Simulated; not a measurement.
**Be3N2 (P6_3/mmc): V_Be (site 1), q = −2**

One charge state (−2) of a vacancy in Be3N2 (P6_3/mmc), run in a cell of 120 host atoms with 1 Be taken out.

Program: an electronic-structure code. Level of theory: plane-wave PAW DFT, PBEsol; relaxation and single points of a defect supercell at fixed charge in a uniform background. Results are calculated unless marked as measured.

**1. Set-up**

The cell holds 119 atoms: 71 Be and 48 N. Cell: a = 9.829 Å, b = 9.829 Å, c = 9.710 Å, α = 90.0°, β = 90.0°, γ = 120.0°. It derives from Be3N2 (space group P6_3/mmc). Nearest the centre at fractional (0.500, 0.667, 0.578): N117 at 1.67 Å, N111 at 1.81 Å, N54 at 1.81 Å, N112 at 1.81 Å, Be100 at 2.23 Å, Be42 at 2.23 Å, Be99 at 2.23 Å, Be105 at 2.34 Å. The cell carries charge −2.

Screening for the image-charge correction: ε∞ = (4.54, 4.54, 5.47), ε0 = (11.71, 11.71, 32.82), from a response run on this crystal (DFPT, PBEsol) at that run's own cell.

The cell's shortest repeat is 9.7 Å.

**2. Relaxing the atoms, PBEsol**

Each atom starts 0.05 Å or so off its site in a random direction: a symmetric start keeps its symmetry, and would miss off-centre moves and Jahn–Teller distortions. Forces are taken at one point at (¼, ¼, ¼). The cell holds 2 electrons more than the neutral one, with a uniform background that keeps it neutral on the whole.

qm2.relax/input.yaml reads:

```yaml
crystal:
  lattice:
    - [4.25594168, 2.45716908, 0.0]
    - [-4.25594168, 2.45716908, 0.0]
    - [0.0, 0.0, 9.71005664]
  atoms:
    - { symbol: Be, position: [0.0, 0.66666667, 0.07824696] }
    - { symbol: Be, position: [0.33333333, 0.33333333, 0.07824696] }
    - { symbol: Be, position: [0.66666667, 0.0, 0.07824696] }
    - { symbol: Be, position: [0.0, 0.33333333, 0.57824696] }
    - { symbol: Be, position: [0.33333333, 0.0, 0.57824696] }
    - { symbol: Be, position: [0.66666667, 0.66666667, 0.57824696] }
    - { symbol: Be, position: [0.0, 0.33333333, 0.92175304] }
    - { symbol: Be, position: [0.33333333, 0.0, 0.92175304] }
    - { symbol: Be, position: [0.66666667, 0.66666667, 0.92175304] }
    - { symbol: Be, position: [0.0, 0.66666667, 0.42175304] }
    - { symbol: Be, position: [0.33333333, 0.33333333, 0.42175304] }
    - { symbol: Be, position: [0.66666667, 0.0, 0.42175304] }
    - { symbol: Be, position: [0.0, 0.0, 0.25] }
    - { symbol: Be, position: [0.33333333, 0.66666667, 0.25] }
    - { symbol: Be, position: [0.66666667, 0.33333333, 0.25] }
    - { symbol: Be, position: [0.0, 0.0, 0.75] }
    - { symbol: Be, position: [0.33333333, 0.66666667, 0.75] }
    - { symbol: Be, position: [0.66666667, 0.33333333, 0.75] }
    - { symbol: "N", position: [0.0, 0.0, 0.0] }
    - { symbol: "N", position: [0.33333333, 0.66666667, 0.0] }
    - { symbol: "N", position: [0.66666667, 0.33333333, 0.0] }
    - { symbol: "N", position: [0.0, 0.0, 0.5] }
    - { symbol: "N", position: [0.33333333, 0.66666667, 0.5] }
    - { symbol: "N", position: [0.66666667, 0.33333333, 0.5] }
    - { symbol: "N", position: [0.0, 0.66666667, 0.25] }
    - { symbol: "N", position: [0.33333333, 0.33333333, 0.25] }
    - { symbol: "N", position: [0.66666667, 0.0, 0.25] }
    - { symbol: "N", position: [0.0, 0.33333333, 0.75] }
    - { symbol: "N", position: [0.33333333, 0.0, 0.75] }
    - { symbol: "N", position: [0.66666667, 0.66666667, 0.75] }
  supercell: [2, 2, 1]
  defects: [{ vacancy: 93 }]
total_charge: -2
basis:
  ecutwfc: 420
  xc_grid: 2
hamiltonian:
  xc: pbesol
kpoints:
  mp_grid: { grid: [1, 1, 1], shift: [0.25, 0.25, 0.25] }
scf:
  occupations: { method: fixed }
  max_iter: 60
output:
  forces: true
  charged_corrections:
    epsilon: [4.54, 4.54, 5.47]
    static_epsilon: [11.71, 11.71, 32.82]
relax:
  f_tol: 0.02
  max_steps: 80
  random_displacement: { amplitude: 0.05, seed: 6050 }
checkpoint:
  write: "../qm2.relax.run"
  compress: false
  write_wavefunctions: true
  write_every: 100000
```

The run is started by

```sh
dft run input.yaml --threads 4 --pin off --max-ram 7536MiB --backend cpu --events-out ev --progress --plain --runs-dir out
```

Numbers of over 12 decimals in the logs are rounded to 6 here.

What it wrote:

```text
[... repeated set-up lines and file paths are left out, and long positions are rounded to six places ...]
Engine: dft, aarch64-unknown-linux-gnu
Pseudopotentials: kind: paw
Pseudopotential: Be, paw, valence charge 2, recommended cutoff 420 eV (normal), Be.paw
Pseudopotential: N, paw, valence charge 5, recommended cutoff 420 eV (normal), N.paw
Functional definition: PBEsol
  exchange = pbesol_x
  correlation = pbesol_c
Crystal: 119 atoms, lattice volume = 812.349 Å³
Basis set: ecut = 420 eV, 15933 PW (Γ), exchange–correlation on 144×144×144 points (8 copies of the dense FFT grid, shifted against one another)
Bands: 311, of which v1, the nominal top of the filled ones, is band 192 counted from 1 (191 counted from 0)
Symmetry: 1 space group operations
k-points: 1
Non-local potential: Be, projectors of the file, l = 0: 2, l = 1: 2, l = 2: 1
Non-local potential: N, projectors of the file, l = 0: 2, l = 1: 2, l = 2: 1
PAW form: soft (Blöchl's): semilocal exchange-correlation on the pseudo side does not see the compensation charge
PAW frozen core: Be, regenerated for the run's functional, and the local potential with it (the file was generated under x = pbe(κ = 0.804, μ = 0.219515), c = pbe(β = 0.066725))
PAW frozen core: N, regenerated for the run's functional, and the local potential with it (the file was generated under x = pbe(κ = 0.804, μ = 0.219515), c = pbe(β = 0.066725))
PAW one-centre angular grid: Be, 110 points (default); XC on 64 Gauss nodes
PAW one-centre angular grid: N, 110 points (default); XC on 64 Gauss nodes
Initial density: superposition of atomic densities (neutral atoms scaled as one to the charged cell's electrons: chi_scale 0, normalization atom), corrected by the library's trained network
Initial wavefunctions: pseudopotential atomic-orbital guess
Functional: x = pbesol(κ = 0.804, μ = 0.123457), c = pbesol(β = 0.046)
SCF iter   1: F=—  HF=-24692.097561 eV  |F-HF|=—  |Δ(HF+E_count)|=         —  Δρ=1.51e-2  dr2=2.34e0  ethr=1.77e-3  ⟨swp⟩=6.0  Hψ=1304  notcnv=0  defer=116
preconditioner: auto → Resta (q_TF=auto, 2.408 Å⁻¹)  ε∞=3.7  [insulator: Δε(μ)=3.730 eV  Ē_g=15.401 eV  n_scr=198 (ndim 8)  ℏωp=25.5 eV  f_vac=0.000  ε∞_Penn≈3.7]
SCF iter   2: F=—  HF=-24691.446225 eV  |F-HF|=—  |Δ(HF+E_count)|=   6.51e-1  Δρ=3.09e-3  dr2=1.40e-1  ethr=6.09e-4  ⟨swp⟩=2.0  Hψ=444  notcnv=0  defer=116
SCF iter   3: F=—  HF=-24691.410934 eV  |F-HF|=—  |Δ(HF+E_count)|=   3.53e-2  Δρ=1.50e-3  dr2=2.98e-2  ethr=3.66e-5  ⟨swp⟩=4.0  Hψ=350  notcnv=0  defer=117
SCF iter   4: F=—  HF=-24691.401944 eV  |F-HF|=—  |Δ(HF+E_count)|=   8.99e-3  Δρ=6.34e-4  dr2=3.05e-3  ethr=7.76e-6  ⟨swp⟩=3.0  Hψ=348  notcnv=0  defer=117
SCF iter   5: F=—  HF=-24691.401231 eV  |F-HF|=—  |Δ(HF+E_count)|=   7.14e-4  Δρ=1.75e-4  dr2=2.29e-4  ethr=7.94e-7  ⟨swp⟩=2.0  Hψ=467  notcnv=0  defer=117
SCF iter   6: F=—  HF=-24691.401221 eV  |F-HF|=—  |Δ(HF+E_count)|=   9.61e-6  Δρ=4.72e-5  dr2=1.57e-5  ethr=5.96e-8  ⟨swp⟩=2.0  Hψ=347  notcnv=0  defer=117
SCF iter   7: F=-24691.401221 eV  HF=-24691.401222 eV  |F-HF|=1.09e-6  |Δ(HF+E_count)|=   1.31e-6  Δρ=1.92e-5  dr2=2.53e-6  ethr=2.60e-9  ⟨swp⟩=5.0  Hψ=845  notcnv=0
SCF 1 converged in 7 iterations: F = -24691.401221 eV  dr2 = 2.53e-6
  greatest PAW one-centre occupation: 0.790 electrons in one spin orbital (limit 2), on the N atom at site 54 (counted from 0), in its partial waves of l = 0
relax step   1: F+E_penalty+E_count = -24691.40122129 eV  Δ(F+E_penalty+E_count) = +0.000e0 eV  max|allowed force component| = 3.308e0 eV/Å  Δτ_max = 0.0000 Å  (7 SCF iters, dr2 threshold 1.00e-5 eV, accepted)
[... the SCF cycles and remarks between the steps are left out from here to the last step ...]
relax step   2: F+E_penalty+E_count = -24694.69356092 eV  Δ(F+E_penalty+E_count) = -3.292e0 eV  max|allowed force component| = 1.813e0 eV/Å  Δτ_max = 0.1394 Å  (6 SCF iters, dr2 threshold 1.00e-4 eV, accepted)
relax step   3: F+E_penalty+E_count = -24695.97491169 eV  Δ(F+E_penalty+E_count) = -1.281e0 eV  max|allowed force component| = 1.107e-1 eV/Å  Δτ_max = 0.1238 Å  (6 SCF iters, dr2 threshold 1.00e-4 eV, accepted)
relax step   4: F+E_penalty+E_count = -24696.00083887 eV  Δ(F+E_penalty+E_count) = -2.593e-2 eV  max|allowed force component| = 2.671e-2 eV/Å  Δτ_max = 0.0693 Å  (6 SCF iters, dr2 threshold 7.66e-7 eV, accepted)
SCF iter   1: F=—  HF=-24696.010946 eV  |F-HF|=—  |Δ(HF+E_count)|=         —  Δρ=1.35e-3  dr2=1.99e-2  ethr=5.23e-5  ⟨swp⟩=5.0  Hψ=670  notcnv=0  defer=117
SCF iter   2: F=—  HF=-24696.005799 eV  |F-HF|=—  |Δ(HF+E_count)|=   5.15e-3  Δρ=7.16e-4  dr2=5.15e-3  ethr=5.18e-6  ⟨swp⟩=2.0  Hψ=321  notcnv=0  defer=117
SCF iter   3: F=—  HF=-24696.004186 eV  |F-HF|=—  |Δ(HF+E_count)|=   1.61e-3  Δρ=1.92e-4  dr2=3.01e-4  ethr=1.34e-6  ⟨swp⟩=2.0  Hψ=347  notcnv=0  defer=115
SCF iter   4: F=—  HF=-24696.004121 eV  |F-HF|=—  |Δ(HF+E_count)|=   6.56e-5  Δρ=4.54e-5  dr2=1.44e-5  ethr=7.83e-8  ⟨swp⟩=2.0  Hψ=389  notcnv=0  defer=112
SCF iter   5: F=—  HF=-24696.004742 eV  |F-HF|=—  |Δ(HF+E_count)|=   6.22e-4  Δρ=1.02e-5  dr2=6.25e-7  ethr=3.75e-9  ⟨swp⟩=2.0  Hψ=359  notcnv=0  defer=112
SCF iter   6: F=—  HF=-24696.004742 eV  |F-HF|=—  |Δ(HF+E_count)|=   5.12e-8  Δρ=4.00e-6  dr2=1.05e-7  ethr=2.60e-11  ⟨swp⟩=4.0  Hψ=826  notcnv=0
SCF iter   7: F=-24696.004742 eV  HF=-24696.004742 eV  |F-HF|=7.79e-10  |Δ(HF+E_count)|=   1.55e-8  Δρ=8.61e-7  dr2=4.94e-9  ethr=2.60e-11  ⟨swp⟩=3.0  Hψ=699  notcnv=0
SCF 5 converged in 7 iterations: F = -24696.004742 eV  dr2 = 4.94e-9
relax step   5: F+E_penalty+E_count = -24696.00474224 eV  Δ(F+E_penalty+E_count) = -3.903e-3 eV  max|allowed force component| = 7.173e-3 eV/Å  Δτ_max = 0.0453 Å  (7 SCF iters, accepted)
NSCF: frozen V_eff on 1 k-points
the band table was solved once a step of the walk had ended and its energy, with any forces and stress, was formed, with the checks that follow a solve (1617 applications of the Hamiltonian). They found nothing against the state; [...]
SCF converged after 7 iterations
Free energy (F): -24696.004742 eV
Harris-Foulkes:  -24696.004742 eV  (|F-HF|=7.79e-10)
Internal energy: -24696.004742 eV  (E = F + TS)
E sigma→0 (E₀):  -24696.004742 eV
Fermi energy:    7.707725 eV
--- Per-component energies (eV) ---
  E_band       = 650.661860
  E_kinetic    = 7979.174521
  E_local      = -9793.101645  (includes V_loc(G=0)·N_el)
  E_nonlocal   = 2520.834061
  E_hartree    = 3111.934740
  E_xc         = -4335.062899
  E_vxc        = -5237.580950  (∫ρ·V_xc dr)
  E_paw        = -9965.758136  (= ΣΔE_a)
  E_vpaw       = -1042.538471  (= ΣTr[D̂ρ^β])
  E_aug_tail   = 0.004653  (compensation charges beyond the density's cutoff)
  E_ewald      = -14216.055505
  E_core_change = 2.025468  (= ΣΔE_core)
  E_smearing   = -0.000000  (= −TS)
  E_closure    = 0.000000  (closes the sum)
  E_deformation_potential = -37.033375  (in the stress; not in F)
  Σ components = -24696.004742   (vs F -24696.004742, Δ=0.00e0)
--- Forces (eV/Å), atoms counted from 1 ---
  atom   1  Be    -0.00161755    -0.00063287     0.00139638
  atom   2  Be     0.00144614    -0.00063595     0.00174695
  [... 39 atoms left out ...]
  atom  42  Be    -0.00031329    -0.00087662     0.00237042
  [... 5 atoms left out ...]
  atom  48  Be     0.00382888     0.00268465    -0.00149436
  [... 5 atoms left out ...]
  atom  54  N     -0.00004995     0.00082741    -0.00103815
  [... 44 atoms left out ...]
  atom  99  Be    -0.00147419    -0.00063694     0.00373833
  atom 100  Be    -0.00006045    -0.00128385     0.00479519
  [... 4 atoms left out ...]
  atom 105  Be    -0.00019102     0.00039457    -0.00184792
  atom 106  Be    -0.00015051     0.00200765    -0.00116515
  [... 4 atoms left out ...]
  atom 111  N     -0.00098099     0.00123014    -0.00250909
  atom 112  N     -0.00004051     0.00002633    -0.00190111
  [... 4 atoms left out ...]
  atom 117  N     -0.00029601     0.00146759     0.00620083
  [... 2 atoms left out ...]
  max |Σ_I F_I| component: 1.34e-5 eV/Å
--- Charged-cell corrections in eV (Makov–Payne, q = -2.000 e, ε = [11.710, 11.710, 32.820]) ---
  F (periodic)     = -24696.004742  (uncorrected; the corrections below are reported, never added to it)
  E_corr1          = +0.497151  (monopole, q²α_M/2ε̄L, of the cell on which ε is isotropic)
  F Makov-Payne    = -24695.507591  (F + E_corr1; no measured alignment; for a localised charge, not one spread in a band: unchecked)
  no potential alignment in this run, which stands beside a crystal: run the host's input off dft write-host-input, and read the two finished runs by dft place-levels (neither reads a slab, a wire or a sheet, whose cell leaves a vacuum)
--- Band table (eV) ---
  k-point 0: bands = ["-8.3208", "-8.0766", "-8.0038", "-7.9226", [... 303 left out ...] "19.3607", "19.3737", "19.4688", "19.4859"]
--- Relaxed structure (5 steps of the walk, 5 accepted, 0 SCFs on fresh bases) ---
  F+E_penalty+E_count = -24696.00474224 eV   max|allowed force component| = 7.173e-3 eV/Å
  atoms:
    - { symbol: Be, position: [0.005756, 0.335779, 0.077298] }
    - { symbol: Be, position: [0.169291, 0.171713, 0.077301] }
    [... 39 atoms left out ...]
    - { symbol: Be, position: [0.348414, 0.514871, 0.432740] }
    [... 5 atoms left out ...]
    - { symbol: Be, position: [0.342677, 0.666192, 0.725503] }
    [... 5 atoms left out ...]
    - { symbol: N, position: [0.321971, 0.666288, 0.497801] }
    [... 44 atoms left out ...]
    - { symbol: Be, position: [0.500085, 0.817931, 0.432709] }
    - { symbol: Be, position: [0.652314, 0.666545, 0.432734] }
    [... 4 atoms left out ...]
    - { symbol: Be, position: [0.500025, 0.508810, 0.726758] }
    - { symbol: Be, position: [0.657336, 0.823502, 0.725657] }
    [... 4 atoms left out ...]
    - { symbol: N, position: [0.500118, 0.488047, 0.496741] }
    - { symbol: N, position: [0.678190, 0.844360, 0.497685] }
    [... 4 atoms left out ...]
    - { symbol: N, position: [0.499980, 0.666218, 0.760604] }
    [... 2 atoms left out ...]
```

The job ended after 78 s (4 threads of Arm Neoverse V1, shared host; peak memory 1.7 GiB; 4.9 min of CPU time).

Step by step:

| step | energy less that of the first step (eV) | largest force component (eV/Å) |
| --- | --- | --- |
| 1 | 0.0000 | 3.3085 |
| 2 | -3.2923 | 1.8130 |
| 3 | -4.5737 | 0.1107 |
| 4 | -4.5996 | 0.0267 |
| 5 | -4.6035 | 0.0072 |

The atoms that moved most (Å, from the sites as typed, ahead of the random displacement, the mean shift of all atoms taken out):

| atom | dx | dy | dz | length |
| --- | --- | --- | --- | --- |
| Be48 | 0.079 | 0.045 | -0.237 | 0.254 |
| Be106 | 0.000 | -0.093 | -0.236 | 0.253 |
| Be105 | -0.079 | 0.045 | -0.225 | 0.243 |
| Be14 | 0.000 | 0.027 | 0.183 | 0.185 |
| Be42 | -0.003 | 0.149 | 0.108 | 0.184 |
| Be73 | 0.023 | -0.013 | 0.181 | 0.183 |
| Be99 | 0.127 | -0.074 | 0.107 | 0.182 |
| Be100 | -0.126 | -0.069 | 0.107 | 0.179 |

The largest force component ends at 0.0072 eV/Å, within the tolerance of 0.02 eV/Å. The energy fell by 4.60 eV, counted from the randomly displaced start.

The atoms nearest to the centre after the run:

| atom | distance (Å) |
| --- | --- |
| N117 | 1.771 |
| N54 | 1.915 |
| N112 | 1.916 |
| N111 | 1.926 |
| Be99 | 2.051 |
| Be42 | 2.054 |
| Be100 | 2.059 |
| Be48 | 2.104 |
| Be106 | 2.105 |
| Be105 | 2.118 |

[end of part 1 of 2]

[Logs are printed without paths, hosts, clocks, repeated set-up lines and the standing remarks that a program may print on its own settings, such as how far it seeks lower states.]

[Hosts, paths, dates, database ids (printed as entryN), source tags and the programs' standing remarks are cut or masked in the printed files.]

[A defect's name tells the site on which it was built; relaxed atoms can leave that site.]

[For some hosts the program warned that the k-mesh of the response run may be too coarse for force constants and the static dielectric constant; such warnings are not shown here.]
